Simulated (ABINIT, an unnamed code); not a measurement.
**PbS (R3m): one start, several treatments of the self-energy**

How much does the gap of PbS (R3m) depend on the approximation to the self-energy?

Program: ABINIT 10.8.3. Level of theory: LDA and many-body steps on it, plane waves. Results are calculated unless marked as measured.

Most raw output is cut from this account.

## Step 1: Set-up

The structure is trigonal, space group R3m (No. 160). Conventional cell: a = 4.225 Å, b = 4.225 Å, c = 10.356 Å, α = 90.00°, β = 90.00°, γ = 120.00°. Pb has 6 S at 2.96 to 3.02 Å nearest. Nearest to S lie 6 Pb at 2.96 to 3.02 Å. Farther neighbours and most contacts between anions are not listed.

Coordinates:

```cif
data_structure
_symmetry_space_group_name_H-M 'P 1'
_symmetry_Int_Tables_number 1
_cell_length_a 4.2269
_cell_length_b 4.2269
_cell_length_c 4.2269
_cell_angle_alpha 59.975
_cell_angle_beta 59.975
_cell_angle_gamma 59.975
_cell_volume 53.37
loop_
_atom_site_label
_atom_site_type_symbol
_atom_site_fract_x
_atom_site_fract_y
_atom_site_fract_z
_atom_site_occupancy
Pb1 Pb 0.98057 0.98057 0.98057 1
S2 S 0.47504 0.47504 0.47504 1
```

The cell and positions are those that the Materials Project relaxed with its own functionals (PBE, PBE+U or r2SCAN), kept fixed. This is not the form that PbS usually takes at ambient conditions. Spin-orbit coupling is left out unless a step names it.

## Step 2: Empty states on the mesh, 4×4×4 mesh, 181 bands

This step: ABINIT 10.8.3; DFT, LDA, plane waves, norm-conserving pseudopotentials.

The sums over transitions need many empty states on a uniform mesh; this step solves for them.

The input, run.abi:

```
acell 3*1.0 Angstrom
rprim 
  2.112661705785 1.219745804520 3.451916251808
  -2.112661705785 1.219745804520 3.451916251808
  0.000000000000 -2.439491609106 3.451916251784
ntypat 2
znucl 82 16
natom 2
typat 1 2
xred 
  0.980565780000 0.980565780000 0.980565780000
  0.475035550000 0.475035550000 0.475035550000
pp_dirpath "pseudos"
pseudos "Pb.upf, S.upf"
ecut 32
ngkpt 4 4 4
nshiftk 1
shiftk 0 0 0
kptopt 1
chksymbreak 0
irdden 1
istwfk *1
nband 181
prtvol 0
optdriver 6
gwr_task "HDIAGO"
paral_kgb 0
occopt 1
indata_prefix "in"
outdata_prefix "out"
tmpdata_prefix "tmp"
```

Run with:

```console
$ OMP_NUM_THREADS=1 mpirun -n 4 abinit run.abi > log
```

Elapsed: 2.5 min, on 4 MPI ranks of AMD EPYC 7571, shared host; peak memory 2.4 GiB; 9.9 min of CPU time.

This step gave:

| Item | Value |
| --- | --- |
| gap | 0.3282 eV |
| k of the valence top | 0.5, 0, 0 |
| k of the conduction bottom | 0.5, 0, 0 |
| least direct gap | 0.3282 eV |
| k points computed | 13 |
| lowest point of the top converged band, above the valence top | 108.0553 eV |

On this mesh the gap is 0.328 eV.

The density comes from a self-consistent run that is not shown.

## Step 3: Screening, 4×4×4 mesh, 78 bands, screening to 141.5 eV

The RPA dielectric matrix is built and inverted for each q.

This step: RPA screening on LDA, plane waves, norm-conserving pseudopotentials.

Edit run.abi of step 2 so:

```diff
@@ -20,10 +20,11 @@
 chksymbreak 0
-irdden 1
 istwfk *1
-nband 181
-prtvol 0
-optdriver 6
-gwr_task "HDIAGO"
-paral_kgb 0
 occopt 1
+irdwfk 1
+optdriver 3
+nband 78
+ecuteps 5.2
+inclvkb 2
+awtr 1
+symchi 1
 indata_prefix "in"
```

Elapsed: 2.3 min, on 4 MPI ranks; peak memory 1.1 GiB; 9.3 min of CPU time.

This step gave:

| Property | Result |
| --- | --- |
| ε∞ with local fields, on this mesh, along the program's q direction | 71.22 |
| the same without local fields | 77.59 |
| plasma frequency | 26.90 eV |
| plane waves in the screening matrix | 181 |

Local fields lower ε∞ by 8 %. On a Γ-centred mesh this coarse the value itself is usually too large, while a short band sum pulls it down.

## Step 4: G0W0, Godby-Needs plasmon pole

The self-energy is evaluated for the states that the input lists, and the levels follow from it, in one-shot runs by the linearised quasiparticle equation.

This step: G0W0 on LDA, plane waves, norm-conserving pseudopotentials.

Edit run.abi of step 3 so:

```diff
@@ -23,8 +23,17 @@
 irdwfk 1
-optdriver 3
+optdriver 4
 nband 78
+gwcalctyp 0
+ecutsigx 32
+symsigma 1
+nkptgw 2
+kptgw 
+  0.5000000000 0.0000000000 0.0000000000
+  0.0000000000 0.0000000000 0.0000000000
+bdgw 
+  13 16
+  12 17
 ecuteps 5.2
-inclvkb 2
-awtr 1
-symchi 1
+irdscr 1
+ppmodel 1
 indata_prefix "in"
```

Elapsed: 24 s, on 4 MPI ranks; peak memory 0.9 GiB; 93 s of CPU time.

Numbers from this step:

```
G0W0 gap on the points computed              : 0.6980 eV
starting gap on the mesh                     : 0.3282 eV
k of the valence top                         : 0.5, 0, 0
k of the conduction bottom                   : 0.5, 0, 0
Z at the valence top                         : 0.781
Z at the conduction bottom                   : 0.804
least direct G0W0 gap on the computed points : 0.6980 eV
```

The gap on the mesh goes from 0.33 eV to 0.70 eV, a correction of +0.37 eV.

## Step 5: G0W0, von der Linden-Horsch plasmon pole

Edit run.abi of step 4 so:

```diff
@@ -37,3 +37,3 @@
 irdscr 1
-ppmodel 1
+ppmodel 3
 indata_prefix "in"
```

The job ended after 16 s (4 MPI ranks; peak memory 0.86 GiB).

This step gave:

- G0W0 gap on the points computed: 0.6480 eV
- starting gap on the mesh: 0.3282 eV
- k of the valence top: 0.5, 0, 0
- k of the conduction bottom: 0.5, 0, 0
- Z at the valence top: 0.841
- Z at the conduction bottom: 0.865
- least direct G0W0 gap on the computed points: 0.6480 eV

Against G0W0 in ABINIT (4×4×4 mesh, 78 bands, screening to 141.5 eV, Godby-Needs plasmon pole), the gap moves by −0.050 eV.

## Step 6: G0W0, Engel-Farid plasmon pole

Edit run.abi of step 5 so:

```diff
@@ -37,3 +37,3 @@
 irdscr 1
-ppmodel 3
+ppmodel 4
 indata_prefix "in"
```

Elapsed: 16 s, on 4 MPI ranks; peak memory 0.87 GiB.

Numbers from this step:

* G0W0 gap on the points computed: 0.7200 eV
* starting gap on the mesh: 0.3282 eV
* k of the valence top: 0.5, 0, 0
* k of the conduction bottom: 0.5, 0, 0
* least direct G0W0 gap on the computed points: 0.7200 eV

Against G0W0 in ABINIT (4×4×4 mesh, 78 bands, screening to 141.5 eV, Godby-Needs plasmon pole), the gap moves by +0.022 eV.

## Step 7: One-shot COHSEX

This step: one-shot COHSEX on LDA, plane waves, norm-conserving pseudopotentials.

Edit run.abi of step 6 so:

```diff
@@ -25,3 +25,3 @@
 nband 78
-gwcalctyp 0
+gwcalctyp 7
 ecutsigx 32
@@ -37,3 +37,2 @@
 irdscr 1
-ppmodel 4
 indata_prefix "in"
```

It took 9.4 s on 4 MPI ranks; peak memory 0.76 GiB; 37 s of CPU time.

This step gave:

```
quasiparticle gap on the points computed              : 1.299 eV
starting gap on the mesh                              : 0.3282 eV
k of the valence top                                  : 0.5, 0, 0
k of the conduction bottom                            : 0.5, 0, 0
least direct quasiparticle gap on the computed points : 1.299 eV
```

Against G0W0 in ABINIT (4×4×4 mesh, 78 bands, screening to 141.5 eV, Godby-Needs plasmon pole), the gap moves by +0.601 eV.

## Step 8: One-shot Hartree-Fock

This step: one-shot Hartree-Fock on LDA, plane waves, norm-conserving pseudopotentials.

Edit run.abi of step 7 so:

```diff
@@ -24,4 +24,4 @@
 optdriver 4
-nband 78
-gwcalctyp 7
+nband 18
+gwcalctyp 5
 ecutsigx 32
@@ -35,4 +35,4 @@
   12 17
-ecuteps 5.2
-irdscr 1
+ixc_sigma 40
+fftgw 31
 indata_prefix "in"
```

It took 12 s on 4 MPI ranks; peak memory 0.7 GiB; 45 s of CPU time.

Numbers from this step:

```
quasiparticle gap on the points computed              : 5.217 eV
starting gap on the mesh                              : 0.3282 eV
k of the valence top                                  : 0.5, 0, 0
k of the conduction bottom                            : 0.5, 0, 0
least direct quasiparticle gap on the computed points : 5.217 eV
```

Against G0W0 in ABINIT (4×4×4 mesh, 78 bands, screening to 141.5 eV, Godby-Needs plasmon pole), the gap moves by +4.519 eV.

## Step 9: Side by side

Times are wall times on 4 MPI ranks of AMD EPYC 7571, shared host, good to a factor of about two. A run's time includes the screening step that it read.

```csv
run,mesh,bands,screening cutoff (eV),DFT gap (eV),gap on the mesh (eV),direct (eV),ε∞ used,time
"G0W0, Godby-Needs plasmon pole",4×4×4,78,141.5,0.328,0.698,0.698,71.22,2.7 min
"G0W0, von der Linden-Horsch plasmon pole",4×4×4,78,141.5,0.328,0.648,0.648,71.22,2.6 min
"G0W0, Engel-Farid plasmon pole",4×4×4,78,141.5,0.328,0.720,0.720,71.22,2.6 min
one-shot COHSEX,4×4×4,78,141.5,0.328,1.299,1.299,71.22,2.5 min
one-shot Hartree-Fock,4×4×4,-,-,0.328,5.217,5.217,-,12 s
```

## Step 10: Results

| Property | Result |
| --- | --- |
| G0W0, Godby-Needs plasmon pole | 0.698 eV |
| G0W0, von der Linden-Horsch plasmon pole | 0.648 eV |
| G0W0, Engel-Farid plasmon pole | 0.720 eV |
| one-shot COHSEX | 1.299 eV |
| one-shot Hartree-Fock | 5.217 eV |
| known limits | not at the basis limit; model gap, bands may invert with spin-orbit coupling; mesh may overstate the screening; no spin-orbit coupling; coarse k mesh |

What this shows: G0W0, von der Linden-Horsch plasmon pole: −0.050 eV against G0W0, Godby-Needs plasmon pole. G0W0, Engel-Farid plasmon pole: +0.022 eV against G0W0, Godby-Needs plasmon pole. One-shot COHSEX: +0.601 eV against G0W0, Godby-Needs plasmon pole. One-shot Hartree-Fock: +4.519 eV against G0W0, Godby-Needs plasmon pole. Bare exchange alone opens the gap to 5.22 eV; against G0W0, correlation takes back 4.52 eV. Static COHSEX lies above G0W0: it lacks the factor Z and overstates the Coulomb hole of the filled states. Bands and cutoff are finite, so the gap is not at the basis limit. The miss can reach some tenths of an eV and take either sign; the mesh is an error of its own. In the G0W0 runs levels were corrected at 2 k points alone, so a gap called «on the mesh» is the least over those, and an edge elsewhere would be missed. The 4×4×4 mesh is coarse for this cell, which bears on the long-range parts of exchange and screening. Where an edge is built on 6p states of lead, bismuth or thallium, scalar-relativistic gaps usually stand too wide, by a few tenths to over one eV. With atoms this heavy and so narrow a gap, spin-orbit coupling can invert the bands. These scalar-relativistic gaps are then model values, not to be set against experiment, and a spin-orbit change taken from DFT can't simply be added. For the LDA start: The RPA ε∞ on this mesh reaches over 25; with a narrow direct gap a coarse mesh can overstate it, and the correction is then too small.

[Paths, hosts, dates, memory and timing lines, banners, echoed tables and standing remarks are left out of the program output.]

[Logs are printed without paths, hosts, clocks, repeated set-up lines and the standing remarks that a program may print on its own settings, such as how far it seeks lower states.]

[Runs of the session that timed out or met a known fault of the program may be left out.]

[Hosts, paths, dates, database ids (printed as entryN), source tags and the programs' standing remarks are cut or masked in the printed files.]

[G0W0 gaps are taken among the corrected bands and points alone; a level outside them can change the order at an edge.]

[Where the unnamed code stands beside ABINIT at settings called matched, ABINIT's density can come from a denser mesh and the files from another edition; pairs whose starting gaps differed by over 0.03 eV were left out, so agreement reads better than it is.]
